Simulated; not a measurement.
## C (Fd-3m, 2 atoms in the cell): free strain along [010] against strain, fitted and tested on a withheld row

System: C (Fd-3m, 2 atoms in the cell), 2 C in the cell. From the study “C (Fd-3m, 2 atoms in the cell) under uniaxial strain along [001]”.

Method: DFT PBE, scalar-relativistic, plane waves, PAW; PAW set soft_1. Settings shared by all rows: cutoff 420 eV, 12×12×12 k-mesh. Only the zone centre was solved, so an instability at another wavevector cannot show here.

Stress is positive in compression; energies are extrapolated to zero smearing, and E0 is that at rest; the edges not held and the atoms are relaxed in each cell.

Results; the value marked ? is withheld:

```csv
strain (%),free strain along [010] (%)
-4,0.5202
-3,0.3713
-2,0.2351
-1,0.1114
0,0.0000
1,-0.0996
2,-0.1878
3,?
4,-0.3306
```

Fit the rows given and predict the free strain along [010] at strain = 3 %.

**Law.** A free edge answers a strain in proportion at first, so a cubic holds the ratio and its change. In symbols, y = c0 + c1 x + c2 x² + c3 x³, both in %, with free strain along [010] in %.

**Fit.** Least squares on 8 rows gives c0 = -2.7273e-5, c1 = -0.105504, c2 = 0.0059269 and c3 = -5.3030e-5.

```csv
strain (%),computed,fit,computed − fit
-4,0.5202,0.52021,-0.00001
-3,0.3713,0.37126,0.00004
-2,0.2351,0.23511,-0.00001
-1,0.1114,0.11146,-0.00006
0,0.0000,-0.00003,0.00003
1,-0.0996,-0.09966,0.00006
2,-0.1878,-0.18775,-0.00005
4,-0.3306,-0.33061,0.00001
```

At zero strain the ratio is −c1 = 0.106, the Poisson ratio for this pair of directions.

**Prediction.** At strain = 3 % the law predicts -0.26463 %. The computed value is -0.2648 %, 0.00017 below the prediction (0.1 % of it). The row lies between fitted rows, so this is an interpolation. The miss is 4.5 times the rms residual of the fit, 0.00004.

Measured cost of this study's runs, whether or not they are used above (PBE, C, 2 atoms, k-mesh 12×12×12, cutoff 420 eV), all on 4 threads of Intel Xeon at 2.50GHz (Skylake/Cascade Lake), shared host:

| run | runs | wall time |
| --- | --- | --- |
| cell relaxation | 10 | 2.1 to 7.4 s each |
| DFPT phonons | 9 | 14 to 43 s each |

[Logs are printed without paths, hosts, clocks, repeated set-up lines and the standing remarks that a program may print on its own settings, such as how far it seeks lower states.]

[Hosts, paths, dates, database ids (printed as entryN), source tags and the programs' standing remarks are cut or masked in the printed files.]
